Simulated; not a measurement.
**Sensitivity of the G0W0 gap of InSe (layers cut from the bulk crystal)**

A base run on InSe (layers cut from the bulk crystal), then changed inputs.

Program: an electronic-structure code. Level of theory: G0W0 on PBE, plane waves, PAW. Results are calculated unless marked as measured.

In doubt: GW ran without a cut-off Coulomb interaction for the vacuum (step 4), so the values of those runs are not to be relied on.

## (1) Set-up

The cell holds 4 atoms: 2 Se and 2 In. Cell: a = 4.028 Å, b = 4.028 Å, c = 34.000 Å, α = 90.0°, β = 90.0°, γ = 120.0°. It derives from InSe. Vacuum lies along c.

The structure was relaxed with PBE-D3(BJ). The runs that relaxed it are not among those shown. The default PAW set here is soft_2. Its files were made with PBE. The Coulomb interaction is cut off across the vacuum.

## (2) The base run: 3×3×1 mesh, 360 empty bands, screening to 48 eV

G0W0 replaces the xc potential by the self-energy, built once from these orbitals. Only a window of levels is corrected, while the sums run over the empty bands that the input names.

The input, input.yaml:

```yaml
crystal:
  lattice:
    - [4.0283608186, 0.0, 0.0]
    - [-2.0141804093, 3.4886628045, 0.0]
    - [0.0, 0.0, 34.0]
  atoms:
    - { symbol: Se, position: [0.3333333333, 0.6666666667, 0.4208345916] }
    - { symbol: In, position: [0.6666666667, 0.3333333333, 0.4589064024] }
    - { symbol: In, position: [0.6666666667, 0.3333333333, 0.5410935976] }
    - { symbol: Se, position: [0.3333333333, 0.6666666667, 0.5791654084] }
  periodic: [true, true, false]
kpoints:
  mp_grid: { grid: [3, 3, 1] }
hamiltonian:
  xc: pbe
scf:
  occupations: { method: fixed }
gw:
  n_empty_bands: 360
  ecut_chi: 48.0
  qp_bands: [v2, c2]
  qp_kpoints: band_edges
  screening: { model: contour_deformation }
```

Command:

```
dft run input.yaml --threads 3 --pin off --max-ram 92160MiB --backend cuda --events-out ev --progress --plain --runs-dir out --devices 1 --max-vram 13GiB  # rebuilt from the run's record
```

Numbers of over 12 decimals in the logs are rounded to 6 here.

What it wrote:

```text
GPUs: using 1 of 1 available (devices: 1).
Engine: dft, x86_64-unknown-linux-gnu
Pseudopotentials: kind: paw
Pseudopotential: Se, paw, valence charge 16, recommended cutoff 420 eV (normal), Se.paw
Pseudopotential: In, paw, valence charge 13, recommended cutoff 420 eV (normal), In.paw
Functional definition: PBE
  parameter kappa = 0.804
  parameter beta = 0.066725
  exchange = pbe_x(kappa = kappa, mu = beta*pi^2/3)
  correlation = pbe_c(beta = beta)
device memory: the entry about to start is reckoned to put 4.2 GiB on a device that reports 55.7 GiB free (of which the cap on the GPU budget leaves the run 13.0 GiB)
GPU FFT provider: cuFFT
GPU libraries: cuBLAS 13.8.2, cuFFT 12.4.0, cuSOLVER 12.3.4
Crystal: 4 atoms, lattice volume = 477.822 Å³
Basis set: ecut = 420 eV, 9353 PW (Γ)
Bands: 35, of which v1, the nominal top of the filled ones, is band 29 counted from 1 (28 counted from 0)
Symmetry: 12 space group operations
Space group: P-6m2 (ITA 187), of the structure as read, at distance tolerance 7.8e-5 Å
k-points: 3 of 9 (time reversal used)
Non-local potential: Se, projectors of the file, l = 0: 2, l = 1: 2, l = 2: 3, l = 3: 1
Non-local potential: In, projectors of the file, l = 0: 2, l = 1: 2, l = 2: 2, l = 3: 2
PAW form: soft (Blöchl's): semilocal exchange-correlation on the pseudo side does not see the compensation charge
PAW one-centre angular grid: Se, 590 points (default); XC on 64 Gauss nodes
PAW one-centre angular grid: In, 590 points (default); XC on 64 Gauss nodes
Initial density: superposition of atomic densities (neutral atoms: chi_scale 0, normalization atom), corrected by the library's trained network
Initial wavefunctions: pseudopotential atomic-orbital guess
GPU buffer pool allocated for 174960 grid points (all kernels)
GPU transforms: local potential and band sums: pruned to the plane-wave sphere, on 27×27×225
Functional: x = pbe(κ = 0.804, μ = 0.219515), c = pbe(β = 0.066725)
SCF iter   1: F=—  HF=-22135.596491 eV  |F-HF|=—  |Δ(HF+E_count)|=         —  Δρ=7.07e-4  dr2=3.12e-3  ethr=1.77e-3  ⟨swp⟩=6.3  Hψ=425  notcnv=0  defer=12
preconditioner: auto → Resta (q_TF=auto, 1.920 Å⁻¹)  ε∞=1.6  [insulator: Δε(μ)=1.693 eV  Ē_g=13.827 eV  n_scr=62 (ndim 8)  ℏωp=10.5 eV  f_vac=0.738  ε∞_Penn≈1.6  vacuum switching on, ρ_ref=1.4e-2 e/Å³]
SCF iter   2: F=—  HF=-22135.596814 eV  |F-HF|=—  |Δ(HF+E_count)|=   3.23e-4  Δρ=3.55e-4  dr2=6.12e-4  ethr=5.38e-6  ⟨swp⟩=4.3  Hψ=295  notcnv=0  defer=12
SCF iter   3: F=—  HF=-22135.597143 eV  |F-HF|=—  |Δ(HF+E_count)|=   3.29e-4  Δρ=9.62e-5  dr2=5.52e-5  ethr=1.06e-6  ⟨swp⟩=3.0  Hψ=221  notcnv=0  defer=12
SCF iter   4: F=—  HF=-22135.597187 eV  |F-HF|=—  |Δ(HF+E_count)|=   4.45e-5  Δρ=2.69e-5  dr2=1.01e-5  ethr=9.52e-8  ⟨swp⟩=2.7  Hψ=181  notcnv=0  defer=12
[...]
device memory: the entry about to start is reckoned to put 1.3 GiB on a device that reports 59.7 GiB free (of which the cap on the GPU budget leaves the run 13.0 GiB)
NSCF: frozen V_eff on 1 k-points
SCF converged after 7 iterations
Free energy (F): -22135.597190 eV
Harris-Foulkes:  -22135.597190 eV  (|F-HF|=8.12e-9)
Internal energy: -22135.597190 eV  (E = F + TS)
E sigma→0 (E₀):  -22135.597190 eV
Fermi energy:    -5.983978 eV
--- Per-component energies (eV) ---
  E_band       = -1628.335480
  E_kinetic    = 723.184095
  E_local      = -135861.062688  (includes V_loc(G=0)·N_el)
  E_nonlocal   = -457.243171
  E_hartree    = 67265.119288
  E_xc         = -638.504514
  E_vxc        = -394.166912  (∫ρ·V_xc dr)
  E_paw        = -12132.809754  (= ΣΔE_a)
  E_vpaw       = -169.307196  (= ΣTr[D̂ρ^β])
  E_aug_tail   = -0.001149  (compensation charges beyond the density's cutoff)
  E_ewald      = 58965.720703
  E_smearing   = -0.000000  (= −TS)
  E_closure    = -0.000000  (closes the sum)
  Σ components = -22135.597190   (vs F -22135.597190, Δ=0.00e0)
--- Band table (eV) ---
  k-point 0: bands = [... 25 lower, -6.3360, -6.2607, -6.2607, -5.9840, -4.2975, -3.0840, -0.8638 (-0.8638°), -0.8638 (-0.8638°), ... 2 higher]
  k-point 1: bands = [... 25 lower, -7.6004, -7.1606, -6.9995, -6.2557, -3.4120, -3.2779, -1.3855, -1.0972, ... 2 higher]
  k-point 2: bands = [... 25 lower, -8.6277, -7.6291, -7.1654, -6.9903, -3.3474, -2.8104, -1.8868, -0.8727, ... 2 higher]
  ° read free of the cell's end (the report's vacuum.weakly_bound_levels)
--- G₀W₀: contour deformation, 6 samples at zero and on the imaginary axis and 1 off it, 9 q-points, 360 empty bands' worth ---
  eigenvalues of the whole cell's RPA ε∞ on this k-mesh (on a slab, of 1 + 4πα/V) = 1.2083, 3.9820, 3.9820; static W/v taken at q = 0 is 0.425177
  gw.qp_kpoints: band_edges: 2 of 3 stored k-points solved, in 1 pass; an edge of the gap read off the rows below is read off those points alone
    valence top: of the k-points left out ik 2 came nearest to being solved in a further pass, in band 29 (counted from 1, as in the quasiparticle table): it holds the edge there only if its correction is more favourable than any solved in that band by at least 1.006 eV; those differ by 0.093 eV
    conduction bottom: of the k-points left out ik 2 came nearest to being solved in a further pass, in band 30 (counted from 1, as in the quasiparticle table): it holds the edge there only if its correction is more favourable than any solved in that band by at least 0.836 eV; those differ by 0.114 eV
    ik  band        ε_KS         Σx   Σc(E_QP)       V_xc       Z   E_QP_lin       E_QP  E_QP is
     0    28     -6.2607   -18.2660     2.3552   -15.6154  0.7178    -6.5592    -6.5561  root
     0    29     -5.9840   -14.8295     1.3950   -13.2609  0.7313    -6.1584    -6.1576  root
     0    30     -4.2975    -9.7194    -3.0586   -13.2076  0.7499    -3.8627    -3.8679  root
     0    31     -3.0840    -7.8022    -3.7625   -12.0919  0.7414    -2.5512    -2.5567  root
     1    28     -6.9995   -17.6520     2.4777   -14.8164  0.7094    -7.3626    -7.3574  root
     1    29     -6.2557   -15.4413     1.6200   -13.5544  0.7295    -6.5250    -6.5227  root
     1    30     -3.4120    -6.9897    -3.3813   -10.6864  0.7534    -3.0935    -3.0966  root
     1    31     -3.2779   -10.1646    -3.3241   -14.0768  0.7447    -2.6780    -2.6898  root
```

The job ended after 17 s (1 × NVIDIA H100 80GB HBM3 (shared by 6 runs) with 3 threads of AMD EPYC 7R13 (Zen 3), shared host; peak memory 1.5 GiB).

The column dr2 measures how far the density is from self-consistency, as an energy; F and HF (Harris–Foulkes) agree once it is small.

This step gave:

```yaml
bands_summed: 389
plane_waves_in_the_screening_matrix: 351
q_points_in_the_mesh: 9
g0w0_gap_on_the_mesh: 2.290 eV
k_of_the_valence_top: 0, 0, 0
k_of_the_conduction_bottom: 0, 0, 0
starting_gap_on_the_mesh: 1.686 eV
z_at_the_valence_top: 0.7313
z_at_the_conduction_bottom: 0.7499
least_direct_g0w0_gap_on_the_computed_points: 2.290 eV
```

The gap on the mesh goes from 1.69 eV to 2.29 eV, a correction of +0.60 eV. Between the two edge states, bare exchange in place of the xc potential would open the gap by 5.06 eV, and correlation takes back 4.45 eV.

## (3) Variant: taller cell

The cell differs from the one that the last finished run ended in (c 34.000 → 46.000 Å).

The input, input.yaml:

```yaml
crystal:
  lattice:
    - [4.0283608186, 0.0, 0.0]
    - [-2.0141804093, 3.4886628045, 0.0]
    - [0.0, 0.0, 46.0]
  atoms:
    - { symbol: Se, position: [0.3333333333, 0.6666666667, 0.4414864372] }
    - { symbol: In, position: [0.6666666667, 0.3333333333, 0.4696264713] }
    - { symbol: In, position: [0.6666666667, 0.3333333333, 0.5303735287] }
    - { symbol: Se, position: [0.3333333333, 0.6666666667, 0.5585135628] }
  periodic: [true, true, false]
kpoints:
  mp_grid: { grid: [3, 3, 1] }
hamiltonian:
  xc: pbe
scf:
  occupations: { method: fixed }
gw:
  n_empty_bands: 488
  ecut_chi: 48.0
  qp_bands: [v2, c2]
  qp_kpoints: band_edges
  screening: { model: contour_deformation }
```

What it wrote:

```text
GPUs: using 1 of 1 available (devices: 1).
[...]
GPU FFT provider: cuFFT
GPU libraries: cuBLAS 13.8.2, cuFFT 12.4.0, cuSOLVER 12.3.4
Crystal: 4 atoms, lattice volume = 646.465 Å³
Basis set: ecut = 420 eV, 12681 PW (Γ)
Bands: 35, of which v1, the nominal top of the filled ones, is band 29 counted from 1 (28 counted from 0)
[... 1 set-up line as in the run before ...]
[...]
k-points: 3 of 9 (time reversal used)
[...]
GPU buffer pool allocated for 233280 grid points (all kernels)
[...]
SCF iter   1: F=—  HF=-22135.596666 eV  |F-HF|=—  |Δ(HF+E_count)|=         —  Δρ=6.03e-4  dr2=3.01e-3  ethr=1.77e-3  ⟨swp⟩=6.3  Hψ=427  notcnv=0  defer=12
[...]
SCF iter   7: F=-22135.597216 eV  HF=-22135.597216 eV  |F-HF|=5.17e-9  |Δ(HF+E_count)|=   2.06e-7  Δρ=1.80e-6  dr2=5.52e-8  ethr=1.72e-10  ⟨swp⟩=22.0  Hψ=578  notcnv=0
SCF 1 converged in 7 iterations: F = -22135.597216 eV  dr2 = 5.52e-8
[...]
NSCF: frozen V_eff on 3 k-points
[...]
G₀W₀ screening: q 1/3
[... further progress lines ...]
[...]
SCF converged after 7 iterations
Free energy (F): -22135.597216 eV
[...]
Internal energy: -22135.597216 eV  (E = F + TS)
E sigma→0 (E₀):  -22135.597216 eV
Fermi energy:    -5.983915 eV
[...]
--- Band table (eV) ---
  k-point 0: bands = [... 25 lower, -6.3359, -6.2606, -6.2606, -5.9839, -4.2974, -3.0838, -0.8637 (-0.8637°), -0.8637 (-0.8637°), ... 2 higher]
  k-point 1: bands = [... 25 lower, -7.6003, -7.1605, -6.9993, -6.2556, -3.4119, -3.2778, -1.3854, -1.0970, ... 2 higher]
  k-point 2: bands = [... 25 lower, -8.6276, -7.6290, -7.1653, -6.9902, -3.3473, -2.8103, -1.8867, -0.8726, ... 2 higher]
  ° read free of the cell's end (the report's vacuum.weakly_bound_levels)
[...]
0    28     -6.2606   -18.2660     2.3546   -15.6154  0.7178    -6.5597    -6.5566  root
     0    29     -5.9839   -14.8295     1.3939   -13.2609  0.7313    -6.1596    -6.1587  root
     0    30     -4.2974    -9.7194    -3.0606   -13.2077  0.7499    -3.8645    -3.8698  root
     0    31     -3.0838    -7.8022    -3.7657   -12.0919  0.7414    -2.5534    -2.5597  root
     1    28     -6.9993   -17.6520     2.4770   -14.8164  0.7094    -7.3632    -7.3580  root
     1    29     -6.2556   -15.4414     1.6188   -13.5544  0.7295    -6.5261    -6.5238  root
     1    30     -3.4119    -6.9897    -3.3836   -10.6865  0.7534    -3.0957    -3.0988  root
     1    31     -3.2778   -10.1645    -3.3257   -14.0768  0.7447    -2.6797    -2.6913  root
```

Wall time 7.9 s (1 × NVIDIA H100 80GB HBM3 (shared by 6 runs) with 3 threads); peak memory 1.8 GiB; 13 s of CPU time.

The G0W0 gap on the mesh is 2.289 eV.

Against the base:

```tsv
setting	base	variant
empty bands	360	488
cell height (Å)	34.0	46.0
```

```tsv
quantity	variant	base
starting gap on the mesh	1.686	1.686
G0W0 gap on the mesh	2.289	2.290
least direct G0W0 gap on the computed points	2.289	2.290
Z at the valence top	0.731	0.731
Z at the conduction bottom	0.750	0.750
```

## (4) Variant: repeated sheets, Coulomb interaction not cut

The cell differs from the one that the last finished run ended in (c 46.000 → 13.400 Å).

The input, input.yaml:

```yaml
crystal:
  lattice:
    - [4.0283608186, 0.0, 0.0]
    - [-2.0141804093, 3.4886628045, 0.0]
    - [0.0, 0.0, 13.4]
  atoms:
    - { symbol: Se, position: [0.3333333333, 0.6666666667, 0.2991325458] }
    - { symbol: In, position: [0.6666666667, 0.3333333333, 0.3957326628] }
    - { symbol: In, position: [0.6666666667, 0.3333333333, 0.6042673372] }
    - { symbol: Se, position: [0.3333333333, 0.6666666667, 0.7008674542] }
  periodic: [true, true, true]
kpoints:
  mp_grid: { grid: [3, 3, 1] }
hamiltonian:
  xc: pbe
scf:
  occupations: { method: fixed }
gw:
  n_empty_bands: 142
  ecut_chi: 48.0
  qp_bands: [v2, c2]
  qp_kpoints: band_edges
  screening: { model: contour_deformation }
```

What it wrote:

```text
GPUs: using 1 of 1 available (devices: 1).
[...]
GPU FFT provider: cuFFT
GPU libraries: cuBLAS 13.8.2, cuFFT 12.4.0, cuSOLVER 12.3.4
Crystal: 4 atoms, lattice volume = 188.318 Å³
Basis set: ecut = 420 eV, 3693 PW (Γ)
Bands: 35, of which v1, the nominal top of the filled ones, is band 29 counted from 1 (28 counted from 0)
[... 1 set-up line as in the run before ...]
[...]
k-points: 3 of 9 (time reversal used)
[...]
GPU buffer pool allocated for 65610 grid points (all kernels)
[...]
SCF iter   1: F=—  HF=-22135.598906 eV  |F-HF|=—  |Δ(HF+E_count)|=         —  Δρ=1.11e-3  dr2=2.98e-3  ethr=1.77e-3  ⟨swp⟩=5.0  Hψ=375  notcnv=0  defer=12
[...]
SCF iter   7: F=-22135.598412 eV  HF=-22135.598412 eV  |F-HF|=5.32e-9  |Δ(HF+E_count)|=   2.21e-7  Δρ=2.73e-6  dr2=2.15e-8  ethr=1.72e-10  ⟨swp⟩=9.3  Hψ=365  notcnv=0
SCF 1 converged in 7 iterations: F = -22135.598412 eV  dr2 = 2.15e-8
[...]
G₀W₀ screening: q 1/3
[... further progress lines ...]
[...]
SCF converged after 7 iterations
Free energy (F): -22135.598412 eV
[...]
Internal energy: -22135.598412 eV  (E = F + TS)
E sigma→0 (E₀):  -22135.598412 eV
Fermi energy:    1.740490 eV
[...]
--- Band table (eV) ---
  k-point 0: bands = [... 25 lower, 1.3935, 1.4689, 1.4689, 1.7405, 3.4423, 4.6423, 6.8655, 6.8655, ... 2 higher]
  k-point 1: bands = [... 25 lower, 0.1302, 0.5689, 0.7301, 1.4731, 4.3132, 4.4534, 6.3537, 6.6261, ... 2 higher]
  k-point 2: bands = [... 25 lower, -0.8981, 0.1002, 0.5647, 0.7389, 4.3814, 4.9202, 5.8390, 6.8619, ... 2 higher]
[...]
bands read: the sum over 171 bands ends inside a degenerate multiplet in 1 slot, whose members it reads at an even weight; the widest, k=0: bands 171 to 172 (counted from 1) at 1/2 each
[...]
`?` marks the rows in doubt; gw_qp.tsv's column doubts and the gw_qp event give each row's grounds
[...]
0    28      1.4689   -18.3138     2.4928   -15.6155  0.7241     1.2622     1.2634  root
     0    29      1.7405   -15.2399     1.7223   -13.2208  0.7369     1.4414     1.4437  root
     0    30      3.4423    -9.4704    -3.2436   -13.2937  0.7554     4.0306     4.0220  root
     0    31      4.6423    -7.7467    -3.7995   -12.0611  0.7500     5.1726     5.1571  root ?
     1    28      0.7301   -17.7177     2.6209   -14.8165  0.7155     0.4470     0.4498  root
     1    29      1.4731   -15.7228     1.8741   -13.5500  0.7352     1.1719     1.1744  root
     1    30      4.3132    -6.8817    -3.4456   -10.6538  0.7602     4.6425     4.6397  root
     1    31      4.4534    -9.9684    -3.4377   -14.0936  0.7507     5.1549     5.1409  root
```

It took 6.6 s on 1 × NVIDIA H100 80GB HBM3 (shared by 6 runs) with 3 threads; peak memory 1.1 GiB; 6.3 s of CPU time.

Against the base:

```tsv
setting	base	variant
empty bands	360	142
cell height (Å)	34.0	13.4
Coulomb cut-off	across the vacuum	none
```

```tsv
quantity	variant	base
starting gap on the mesh	1.702	1.686
G0W0 gap on the mesh	2.578	2.290
least direct G0W0 gap on the computed points	2.578	2.290
Z at the valence top	0.737	0.731
Z at the conduction bottom	0.755	0.750
```

## (5) Outcome

| Property | Result |
| --- | --- |
| base | 2.29 eV, 17 s |
| taller cell | 2.29 eV, 7.9 s |
| repeated sheets, Coulomb interaction not cut | 2.58 eV, 6.6 s |

Taller cell: the gap moves by −0.001 eV and the time by a factor of 0.48. The variant differs from the base in empty bands and cell height together, so the change can't be laid to one of them. Repeated sheets, Coulomb interaction not cut: the gap moves by +0.29 eV and the time by a factor of 0.40; such settings are too crude to quote. The variant differs from the base in empty bands, cell height and Coulomb cut-off together, so the change can't be laid to one of them. All runs here use a coarse mesh and modest cutoffs; they test settings and are not final values. The mesh in the plane is coarse for a sheet; gap and any exciton binding can still move on denser ones. The many-body steps are scalar-relativistic: spin-orbit coupling is not in them.

[Paths, hosts, dates, memory and timing lines, banners, echoed tables and standing remarks are left out of the program output.]

[Logs are printed without paths, hosts, clocks, repeated set-up lines and the standing remarks that a program may print on its own settings, such as how far it seeks lower states.]

[Runs of the session that timed out or met a known fault of the program may be left out.]

[Cells called generated may have been cut or substituted from an entry of the Crystallography Open Database or the Materials Project.]

[Hosts, paths, dates, database ids (printed as entryN), source tags and the programs' standing remarks are cut or masked in the printed files.]
